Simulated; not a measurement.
Related calculations, starting from BaTiO3 (Pm-3m).

```
Ba Ti O
1.0
     4.00600    0.00000    0.00000
     0.00000    4.00600    0.00000
     0.00000    0.00000    4.00600
Ba Ti O
1 1 3
Direct
  0.50000 0.50000 0.50000
  0.00000 0.00000 0.00000
  0.50000 0.00000 0.00000
  0.00000 0.50000 0.00000
  0.00000 0.00000 0.50000
```

The cell and positions come from the Crystallography Open Database and are kept as given unless a step says otherwise. Spin-orbit coupling is left out unless a run names it.

Gaps on one mesh (4×4×4 mesh, 268 empty bands, screening to 150 eV, PAW set soft_1 files) as the start is changed. Program: an electronic-structure code.

| run | exact-exchange fraction | start gap (eV) | G0W0 gap (eV) |
| --- | --- | --- | --- |
| PBE | 0 | 1.791 | 3.155 |
| PBE with 15 % screened exact exchange | 0.15 | 2.596 | 3.315 |
| PBE with 20 % screened exact exchange | 0.2 | 2.886 | 3.365 |
| PBE with 40 % screened exact exchange | 0.4 | 4.145 | 3.559 |
| PBE with 60 % screened exact exchange | 0.6 | 5.553 | 3.764 |

**Question.** Fit the last column against the exact-exchange fraction by a straight line and predict the withheld run, PBE with 10 % screened exact exchange (exact-exchange fraction = 0.1). How good is the prediction?

Least squares: the means are x = 0.27 and y = 3.432 eV; Σ(x − x̄)(y − ȳ) = 0.2196 and Σ(x − x̄)² = 0.218, so the slope is 1.007.

G0W0: 3.160 +1.0075 x eV, with an r.m.s. residual of 0.004 eV. It predicts 3.260 eV; the run gave 3.264 eV, a miss of +0.004 eV, 1 % of the range of the series. The prediction is good.

The start's gap rises by 6.30 eV per unit and the G0W0 gap by 1.01 eV, 16 % of it: G0W0 removes part of the dependence on its start, not all.

Limits: not at the basis limit; no spin-orbit coupling; coarse k mesh.

Measured cost of this study's runs, whether or not they are used above (G0W0, BaTiO3, 5 atoms, k-mesh 4×4×4, cutoff 420 eV, 268 empty bands, screening cutoff 150 eV, contour deformation), all on 1 × NVIDIA H100 80GB HBM3 (shared by up to 6 runs) with 3 threads of AMD EPYC 7R13 (Zen 3), shared host:

| level | runs | wall time |
| --- | --- | --- |
| PBE | 1 | 8.5 s |
| screened hybrid | 5 | 20 to 30 s each |

[Paths, hosts, dates, memory and timing lines, banners, echoed tables and standing remarks are left out of the program output.]

[Logs are printed without paths, hosts, clocks, repeated set-up lines and the standing remarks that a program may print on its own settings, such as how far it seeks lower states.]

[Runs of the session that timed out or met a known fault of the program may be left out.]

[Cells called generated may have been cut or substituted from an entry of the Crystallography Open Database or the Materials Project.]

[Hosts, paths, dates, database ids (printed as entryN), source tags and the programs' standing remarks are cut or masked in the printed files.]
